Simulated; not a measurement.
**Dielectric function and optical constants of Bi2Se3 (Paraguanajuatite)**

What colour and refractive index does Bi2Se3 (Paraguanajuatite) have at this level of theory?

Main program and level: unnamed code; DFT, PBE, plane-wave PAW, default files, scalar-relativistic, independent-particle optical response without local fields.

**What experiment says.**

For Bi2Se3, rhombohedral alpha (bulk crystal), “Pressure-induced phase transition in Bi2Se3 at 3 GPa: electronic topological transition or not?” (2016, arxiv:1602.05854) quotes earlier work: band gap (bulk band gap, quoted from earlier experiment) about 0.35 eV [literature value quoted in passing; method, temperature and doping not given].

### 1. The starting structure

It takes space group R-3m (No. 166, trigonal). The conventional cell has a = 4.143 Å, b = 4.143 Å, c = 28.636 Å, α = 90.00°, β = 90.00°, γ = 120.00°. Bi has 6 Se at 2.85 to 3.07 Å nearest. Nearest to Se lie 3 Bi at 2.85 Å. Nearest to Se lie 6 Bi at 3.07 Å. Farther neighbours and most contacts between anions are not listed.

### 2. Ground state and bands

First the ground state: is it a metal or has it a gap?

This step: DFT, PBE, plane-wave PAW, default files, scalar-relativistic, ground state.

Contents of input.yaml:

```yaml
crystal:
  lattice:
    - [2.0715, 1.1959810826, 9.5453333333]
    - [-2.0715, 1.1959810826, 9.5453333333]
    - [0.0, -2.3919621653, 9.5453333333]
  atoms:
    - { symbol: Bi, position: [0.5992, 0.5992, 0.5992] }
    - { symbol: Bi, position: [0.4008, 0.4008, 0.4008] }
    - { symbol: Se, position: [0.7883, 0.7883, 0.7883] }
    - { symbol: Se, position: [0.2117, 0.2117, 0.2117] }
    - { symbol: Se, position: [0.0, 0.0, 0.0] }
kpoints:
  mp_grid: { grid: [6, 6, 6] }
  band_path:
    path:
      - [[0.0, 0.0, 0.0], [0.5, 0.0, 0.0], [0.5, 0.17713253, -0.17713253]]
      - [[0.82286747, 0.5, 0.17713253], [0.5, 0.5, 0.5], [0.0, 0.0, 0.0], [0.33856627, 0.0, -0.33856627]]
      - [[0.66143373, 0.33856627, 0.0], [0.5, 0.5, 0.0], [0.66143373, 0.66143373, 0.17713253], [0.5, 0.5, 0.5]]
      - [[0.5, 0.0, 0.0], [0.82286747, 0.33856627, 0.33856627]]
    npoints: 6
scf:
  occupations: { method: fermi_dirac, width: 0.05 }
  n_extra_bands: 9
hamiltonian:
  xc: pbe
  pseudopotentials: { kind: paw }
output:
  forces: true
  stress: true
  populations: true
  write_bands: true
  write_density: true
  write_potential: true
  elf: true
  volumetric_format: npy
```

On the command line:

```bash
$ dft run input.yaml --threads 4 --pin off --max-ram 8192MiB --backend cpu --events-out ev --progress --plain --runs-dir out
```

Numbers of over 12 decimals in the logs are rounded to 6 here.

The log of the run:

```text
basis.fft_grid_basis auto: the FFT boxes are laid along the combinations [[1, -1, 0], [0, 1, 0], [0, -1, 1]] of the cell's own vectors, 4.143, 9.840 and 4.143 Å long. The dense box has 30×72×30 points. Along the cell's own vectors, as sized, it would have 72×72×72, 5.76 times as many. Of the 12 symmetry operations that the crystal satisfies within crystal.symmetry.tolerance (time reversal apart; of a slab, those that [...]
scf.n_extra_bands = 9 over 39 filled bands (N_el = 78.0): the run solves 48 bands
Engine: dft, aarch64-unknown-linux-gnu
Pseudopotentials: kind: paw
Pseudopotential: Bi, paw, valence charge 15, recommended cutoff 420 eV (normal), Bi.paw
Pseudopotential: Se, paw, valence charge 16, recommended cutoff 420 eV (normal), Se.paw
Functional definition: PBE
  parameter kappa = 0.804
  parameter beta = 0.066725
  exchange = pbe_x(kappa = kappa, mu = beta*pi^2/3)
  correlation = pbe_c(beta = beta)
Crystal: 5 atoms, lattice volume = 141.890 Å³
Basis set: ecut = 420 eV, 2743 PW (Γ), FFT grids on a1−a2, a2, −a2+a3, exchange–correlation on 60×144×60 points (8 copies of the dense FFT grid, shifted against one another)
Bands: 48, of which v1, the nominal top of the filled ones, is band 39 counted from 1 (38 counted from 0)
Symmetry: 12 space group operations
Space group: R-3m (ITA 166), of the structure as read, at distance tolerance 5.2e-5 Å
k-points: 32 of 216
Non-local potential: Bi, projectors of the file, l = 0: 2, l = 1: 2, l = 2: 2, l = 3: 2
Non-local potential: Se, projectors of the file, l = 0: 2, l = 1: 2, l = 2: 3, l = 3: 1
PAW form: soft (Blöchl's): semilocal exchange-correlation on the pseudo side does not see the compensation charge
PAW one-centre angular grid: Bi, 590 points (default); XC on 64 Gauss nodes
PAW one-centre angular grid: Se, 590 points (default); XC on 64 Gauss nodes
Initial density: superposition of atomic densities (neutral atoms: chi_scale 0, normalization atom), corrected by the library's trained network
Initial wavefunctions: pseudopotential atomic-orbital guess
Functional: x = pbe(κ = 0.804, μ = 0.219515), c = pbe(β = 0.066725)
SCF iter   1: F=—  HF=-41202.216438 eV  |F-HF|=—  |Δ(HF+E_count)|=         —  Δρ=1.35e-3  dr2=4.31e-3  ethr=1.77e-3  ⟨swp⟩=8.0  Hψ=6254  notcnv=0  defer=20
preconditioner: auto → Resta (q_TF=auto, 2.469 Å⁻¹)  ε∞=3.8  [insulator: Δε(μ)=0.207 eV  Ē_g=9.779 eV  σ=0.050 eV  W_gap=0.78  n_scr=36 (ndim 8)  ℏωp=16.5 eV  f_vac=0.033  D(μ)=0.04/eV (n_scr^D=0)  ε∞_Penn≈3.8]
SCF iter   2: F=—  HF=-41202.214553 eV  |F-HF|=—  |Δ(HF+E_count)|=   1.89e-3  Δρ=6.47e-4  dr2=6.56e-4  ethr=5.53e-6  ⟨swp⟩=2.1  Hψ=2664  notcnv=0  defer=40
SCF iter   3: F=—  HF=-41202.214671 eV  |F-HF|=—  |Δ(HF+E_count)|=   1.18e-4  Δρ=3.22e-4  dr2=1.86e-4  ethr=8.41e-7  ⟨swp⟩=2.6  Hψ=2259  notcnv=0  defer=40
SCF iter   4: F=—  HF=-41202.214771 eV  |F-HF|=—  |Δ(HF+E_count)|=   1.00e-4  Δρ=1.13e-4  dr2=3.48e-5  ethr=2.39e-7  ⟨swp⟩=2.2  Hψ=2139  notcnv=0  defer=40
SCF iter   5: F=—  HF=-41202.214773 eV  |F-HF|=—  |Δ(HF+E_count)|=   2.21e-6  Δρ=4.49e-5  dr2=3.41e-6  ethr=4.46e-8  ⟨swp⟩=2.6  Hψ=2404  notcnv=0  defer=40
SCF iter   6: F=—  HF=-41202.214777 eV  |F-HF|=—  |Δ(HF+E_count)|=   3.92e-6  Δρ=1.37e-5  dr2=4.45e-7  ethr=4.37e-9  ⟨swp⟩=2.0  Hψ=2712  notcnv=0  defer=40
SCF iter   7: F=-41202.214777 eV  HF=-41202.214777 eV  |F-HF|=5.48e-8  |Δ(HF+E_count)|=   2.93e-7  Δρ=6.18e-6  dr2=5.42e-8  ethr=1.28e-10  ⟨swp⟩=14.9  Hψ=13829  notcnv=0
SCF 1 converged in 7 iterations: F = -41202.214777 eV  dr2 = 5.42e-8
  Residual-converged pass: ⟨swp⟩=1.0  Hψ=1664  notcnv=0  max |occ|·‖R‖ = 6.9e-9 eV (tolerance 1.0e-8 eV)  dr2=5.42e-8  dr2_onsite=1.84e-8  max |Δocc| = 1.2e-10
  greatest PAW one-centre occupation: 1.000 electrons in one spin orbital (limit 2), on the Se atom at site 3 (counted from 0), in its partial waves of l = 2
NSCF: frozen V_eff on 58 k-points
SCF converged after 7 iterations
Free energy (F): -41202.214777 eV
Harris-Foulkes:  -41202.214777 eV  (|F-HF|=5.48e-8)
Internal energy: -41202.214411 eV  (E = F + TS)
E sigma→0 (E₀):  -41202.214594 eV
Entropy (-TS):   -0.000366 eV (-0.073 meV/atom)
Fermi energy:    9.187955 eV
--- Per-component energies (eV) ---
  E_band       = -1339.074822
  E_kinetic    = 957.903663
  E_local      = -10358.443956  (includes V_loc(G=0)·N_el)
  E_nonlocal   = -663.308827
  E_hartree    = 4612.147791
  E_xc         = -617.048247
  E_vxc        = -584.939944  (∫ρ·V_xc dr)
  E_paw        = -27059.085611  (= ΣΔE_a)
  E_vpaw       = 85.418135  (= ΣTr[D̂ρ^β])
  E_aug_tail   = -0.002644  (compensation charges beyond the density's cutoff)
  E_ewald      = -8074.376580
  E_smearing   = -0.000366  (= −TS)
  E_closure    = 0.000000  (closes the sum)
  Σ components = -41202.214777   (vs F -41202.214777, Δ=0.00e0)
--- Forces (eV/Å), atoms counted from 1 ---
  atom   1  Bi     0.00000000    -0.00000000     0.18145154
  atom   2  Bi     0.00000000     0.00000000    -0.18145154
  atom   3  Se     0.00000000    -0.00000000     0.17612367
  atom   4  Se     0.00000000     0.00000000    -0.17612367
  atom   5  Se     0.00000000     0.00000000    -0.00000000
  max |Σ_I F_I| component: 2.78e-17 eV/Å
--- Stress (GPa, compression-positive) ---
        2.509653       0.000000       0.000000
        0.000000       2.509653      -0.000000
        0.000000      -0.000000       2.552730
  P = ⅓ Tr σ = 2.5240 GPa (25.240 kbar)
--- Band table (eV; the first three rows and the last of 32) ---
  k-point 0: bands = [... 35 lower, 7.2056, 7.8639, 7.8639, 9.0769, 9.2979, 10.4746, 10.4746, 11.2060, ... 5 higher]
  k-point 1: bands = [... 35 lower, 7.7644, 7.7818, 7.9865, 8.3987, 10.4343, 10.8544, 11.1552, 11.2794, ... 5 higher]
  k-point 2: bands = [... 35 lower, 6.6719, 7.6131, 7.8444, 8.5136, 10.1080, 11.1524, 11.4322, 12.1230, ... 5 higher]
  k-point 31: bands = [... 35 lower, 7.5399, 7.6952, 7.6952, 8.6245, 9.7106, 10.7820, 10.7820, 11.1388, ... 5 higher]
--- Löwdin populations: 5 sites ---
  site symbol       q [e]
     0     Bi     14.3496
     1     Bi     14.3496
     2     Se     16.3094
     3     Se     16.3094
     4     Se     16.4996
  spilling = 0.002341 (of n_electrons = 78.000000)
```

Elapsed: 6.6 s, on 4 threads of Arm Neoverse V1, shared host; peak memory 0.61 GiB.

Numbers from this step:

| Property | Result |
| --- | --- |
| free energy | -41202.2148 eV |
| Fermi energy | 9.188 eV |
| gap by band count | 0.2210 eV |
| electrons | 78 |
| symmetry operations | 12 |
| pressure | 2.524 GPa |
| volume | 141.9 Å³ |
| gap on the path | 0.2210 eV |
| least direct gap on the path | 0.2210 eV |

There is a gap, 0.22 eV on the path, so no carriers' term is needed. The cell is left with a pressure of 2.5 GPa and forces up to 0.18 eV/Å, as it stands unrelaxed at this level.

Electronic bands along the path, in eV, zero at the Fermi level; v1 is the highest filled band, c1 the lowest empty one:

```tsv
point	v4	v3	v2	v1	c1	c2	c3	c4
Γ	-1.98	-1.32	-1.32	-0.11	0.11	1.29	1.29	2.02
halfway	-1.95	-1.36	-1.26	-0.64	1.10	1.84	2.08	2.66
L	-3.11	-2.26	-1.35	-0.67	0.73	1.81	2.86	3.04
halfway	-2.53	-2.25	-1.79	-1.40	2.14	2.44	3.07	3.17
B1	-2.76	-2.00	-1.18	-0.81	1.55	2.13	2.75	3.68
jump to B	-2.76	-2.00	-1.18	-0.81	1.55	2.13	2.75	3.68
halfway	-1.85	-1.81	-1.26	-1.10	1.75	2.18	2.33	2.55
Z	-1.65	-1.49	-1.49	-0.56	0.52	1.59	1.59	1.95
halfway	-1.85	-1.40	-1.40	-0.38	0.37	1.42	1.42	1.99
Γ	-1.98	-1.32	-1.32	-0.11	0.11	1.29	1.29	2.02
halfway	-2.70	-1.23	-0.79	-0.72	1.22	1.56	2.04	3.05
X	-3.11	-1.86	-1.33	-0.80	1.55	2.41	2.49	3.92
jump to Q	-3.11	-1.86	-1.33	-0.80	1.55	2.41	2.49	3.92
halfway	-3.21	-1.36	-0.89	-0.66	1.21	1.46	2.05	3.76
F	-2.00	-1.99	-1.75	-1.11	1.23	1.85	2.48	2.88
halfway	-2.26	-1.73	-1.72	-1.16	1.24	1.86	2.41	2.87
P1	-2.51	-1.63	-1.51	-1.24	1.20	1.93	2.25	2.87
halfway	-2.23	-1.58	-1.31	-0.53	0.94	1.81	2.40	2.72
Z	-1.65	-1.49	-1.49	-0.56	0.52	1.59	1.59	1.95
jump to L	-3.11	-2.26	-1.35	-0.67	0.73	1.81	2.86	3.04
halfway	-2.92	-1.91	-1.44	-0.91	0.94	1.94	2.48	2.92
P	-2.51	-1.63	-1.51	-1.24	1.20	1.93	2.25	2.87
```

Electrostatic potential energy in the ac plane of the conventional cell at fractional y = 0.333, with atoms of Bi and Se within 0.2 Å of it. With pseudopotentials it is smooth inside the atoms' cores, unlike the true potential.

Values in eV, 24 rows by 14 columns, each cell a mean:
```
 11  11  11  11  11  10   8   5   0  -2  -1   4   8  10
  9  11  12  11   9   4 -10 -32 -36 -36 -36 -33 -16   2
 10  10   9  10  10   9   7   1  -5  -7  -6   0   6   9
 12  12  11  12  12  13  13  13  13  13  13  13  13  13
 12  11  11  11  12  13  13  13  13  13  13  13  13  13
 10  10  10  10  10   8   4  -5 -12 -14 -12  -6   2   8
  9  11  12  11   9   4  -9 -29 -34 -35 -34 -31 -14   2
 11  10  10  10  11  11  10   8   5   4   5   7   9  11
 10   9   9   9  10  11  12  13  13  13  13  13  12  12
  7   5   3   4   7   9  10  11  11  11  11  11  11   9
 10  10  10  10  10   9   1  -6  -4  -3  -4  -6  -1   8
 13  13  13  13  13  11   7   0  -1  -1  -1   0   5  11
 12  11  11  11  12  13  13  13  13  13  13  13  13  13
  9   8   7   7   9  10  12  12  13  13  13  12  12  11
  7   5   4   5   7   9  10  11  11  11  11  11  11   9
 11  11  11  11  11  10   3  -5  -3  -2  -3  -4   0   9
 11  11  11  11  11  10   5  -2  -2  -2  -2  -2   3   9
  7   5   4   4   6   9  10  11  12  12  12  11  11   9
 10   8   7   8   9  11  12  13  13  13  13  13  12  11
 12  12  11  12  12  13  13  13  13  13  13  13  13  13
 12  13  13  13  13  11   4  -3  -2  -1  -2  -3   2  10
 10   9   9   9   9   9   3  -4  -3  -2  -3  -4   1   8
  7   5   4   5   7   9  11  11  12  12  12  12  11   9
 11   9   9   9  10  11  12  13  13  13  13  13  12  12
```

Valence density in the ac plane of the conventional cell at fractional y = 0.333, with atoms of Bi and Se within 0.2 Å of it. It is the smooth field of the valence electrons, not physical close to the nuclei.

Values in e/Å³, 24 rows by 14 columns, each cell a mean:
```
 0  0  0  0  0  0  0  0  0  1  1  0  0  0
 0  0  0  0  0  0  1  3  5  6  5  3  1  0
 0  0  0  0  0  0  0  0  1  1  1  0  0  0
 0  0  0  0  0  0  0  0  0  0  0  0  0  0
 0  0  0  0  0  0  0  0  0  0  0  0  0  0
 0  0  0  0  0  0  0  1  1  2  1  1  0  0
 0  0  0  0  0  0  1  3  5  6  5  3  1  0
 0  0  0  0  0  0  0  0  0  0  0  0  0  0
 0  0  0  0  0  0  0  0  0  0  0  0  0  0
 0  0  0  0  0  0  0  0  0  0  0  0  0  0
 0  0  0  0  0  0  1  2  8 15 10  2  1  0
 0  0  0  0  0  0  0  1  3  5  3  1  0  0
 0  0  0  0  0  0  0  0  0  0  0  0  0  0
 0  0  0  0  0  0  0  0  0  0  0  0  0  0
 0  0  0  0  0  0  0  0  0  0  0  0  0  0
 0  0  0  0  0  0  0  1  6 13  8  2  1  0
 0  0  0  0  0  0  0  1  4  8  5  1  0  0
 0  0  0  0  0  0  0  0  0  0  0  0  0  0
 0  0  0  0  0  0  0  0  0  0  0  0  0  0
 0  0  0  0  0  0  0  0  0  0  0  0  0  0
 0  0  0  0  0  0  0  1  5 10  6  2  0  0
 0  0  0  0  0  0  0  1  5 11  7  2  1  0
 0  0  0  0  0  0  0  0  0  0  0  0  0  0
 0  0  0  0  0  0  0  0  0  0  0  0  0  0
```

### 3. Spectrum

With the density converged, the vertical transitions are summed over the zone.

This step: DFT, PBE, plane-wave PAW, default files, scalar-relativistic, independent-particle optical response without local fields.

input.yaml, the sections that differ from step 2:

```yaml
kpoints:
  mp_grid: { grid: [6, 6, 6] }
scf:
  occupations: { method: gaussian, width: 0.02 }
output:
  optics:
    e_range: [0, 20]
    de: 0.05
    sigma: 0.1
    nscf_kmesh: { grid: [6, 6, 6] }
    bands: { spectra_wanted_up_to: 20 }
# crystal, hamiltonian: as in step 2
```

The log of the run:

```text
[...]
Crystal: 5 atoms, lattice volume = 141.890 Å³
Basis set: ecut = 420 eV, 2743 PW (Γ), FFT grids on a1−a3, a2−a3, a3
Bands: 47, of which v1, the nominal top of the filled ones, is band 39 counted from 1 (38 counted from 0)
Symmetry: 12 space group operations
[...]
k-points: 32 of 216
[...]
SCF iter   1: F=—  HF=-41202.216409 eV  |F-HF|=—  |Δ(HF+E_count)|=         —  Δρ=1.33e-3  dr2=4.22e-3  ethr=1.77e-3  ⟨swp⟩=7.6  Hψ=5955  notcnv=0  defer=2
[...]
SCF iter  11: F=-41202.214693 eV  HF=-41202.214693 eV  |F-HF|=1.46e-11  |Δ(HF+E_count)|=  7.28e-11  Δρ=3.70e-8  dr2=1.94e-12  ethr=1.00e-12  ⟨swp⟩=8.2  Hψ=4979  notcnv=0
SCF 1 converged in 11 iterations: F = -41202.214693 eV  dr2 = 1.94e-12
[...]
NSCF: frozen V_eff on 32 k-points
[...]
output.optics: what the bands over the 108 summed would add to eps1, eps2 and the energy-loss function is held between a lower and an upper bound (7 Lanczos steps). eps1, eps2 and their loss function (loss_summed_bands) are given on every row as the summed bands alone make them. Along an axis, on a row where the two bounds hold the loss function to about 1 % of the greater of itself and 0.5 % of |1/eps|, its cell (loss_completed) is given, with the completed eps1 and eps2 that it is formed of (a cell that is left empty reads nan in the table and null in the record). The two bounds hold it so along every axis on all 401 rows up to 20.000 eV. [rest of the remark cut]
SCF converged after 11 iterations
Free energy (F): -41202.214693 eV
[...]
Internal energy: -41202.214693 eV  (E = F + TS)
E sigma→0 (E₀):  -41202.214693 eV
Fermi energy:    9.187604 eV
[...]
--- Band table (eV; the first three rows and the last of 32) ---
  k-point 0: bands = [... 35 lower, 7.2059, 7.8639, 7.8639, 9.0774, 9.2979, 10.4746, 10.4746, 11.2059, ... 4 higher]
  k-point 1: bands = [... 35 lower, 7.7644, 7.7820, 7.9868, 8.3989, 10.4344, 10.8545, 11.1553, 11.2793, ... 4 higher]
  k-point 2: bands = [... 35 lower, 6.6721, 7.6133, 7.8444, 8.5138, 10.1081, 11.1525, 11.4324, 12.1230, ... 4 higher]
  k-point 31: bands = [... 35 lower, 7.5400, 7.6951, 7.6951, 8.6247, 9.7108, 10.7820, 10.7820, 11.1387, ... 4 higher]
```

Run time: 4.3 min. Hardware: 4 threads; peak memory 2 GiB.

Numbers from this step:

* electronic dielectric constant ε∞, mean over x, y and z (by symmetry where fewer were run): 23.69
* absorption onset, first axis (α over 10⁴ cm⁻¹, or the direct gap if that lies higher): 0.6750 eV
* main peak of Im epsilon, first axis: 2.224 eV
* centre of weight of the strongest loss peak in the window: 17.55 eV
* photocurrent from vertical transitions in a film 500 nm thick on a perfect mirror (two passes), AM1.5G, no front reflection, all carriers collected: 61.35 mA/cm²
* least direct gap on the mesh: 0.2205 eV
* bands summed: 108
* spectra valid up to: 28.97 eV
* program's estimate of the k-sum error in Im epsilon: 0.3 %
* electrons in the f-sum: 46.78

The Im ε by photon energy; read off at these points:

```tsv
photon energy (eV)	E ∥ x or y	E ∥ z
0.00	0	0
0.50	0.688	1.03
1.00	3.83	2.29
1.50	10.9	12.4
2.00	43.4	18.9
2.20	53.7	29.4
2.50	45.4	51.3
3.00	24.4	34.2
3.50	13.4	19.4
4.00	7.41	8.55
4.50	4.87	4.54
5.00	3.35	2.77
5.50	2.96	1.19
6.00	3.09	1.16
6.50	2.91	1.21
7.00	2.50	1.59
7.50	7.29	4.55
8.00	4.23	4.52
8.50	3.13	5.53
9.00	2.93	3.60
9.50	2.33	2.58
10.00	1.91	2.34
10.50	1.52	1.70
11.00	1.43	1.60
11.50	1.49	1.58
12.00	1.44	1.37
12.50	1.22	1.14
13.00	0.914	1.03
13.50	0.821	0.888
14.00	0.721	0.731
14.50	0.733	0.736
15.00	0.635	0.749
15.50	0.567	0.610
16.00	0.496	0.506
16.50	0.525	0.423
17.00	0.472	0.336
17.50	0.282	0.261
18.00	0.266	0.241
18.50	0.256	0.234
19.00	0.235	0.236
19.50	0.213	0.230
20.00	0.203	0.198
```

(Part 1 of 2 ends here.)

[Logs are printed without paths, hosts, clocks, repeated set-up lines and the standing remarks that a program may print on its own settings, such as how far it seeks lower states.]

[Hosts, paths, dates, database ids (printed as entryN), source tags and the programs' standing remarks are cut or masked in the printed files.]
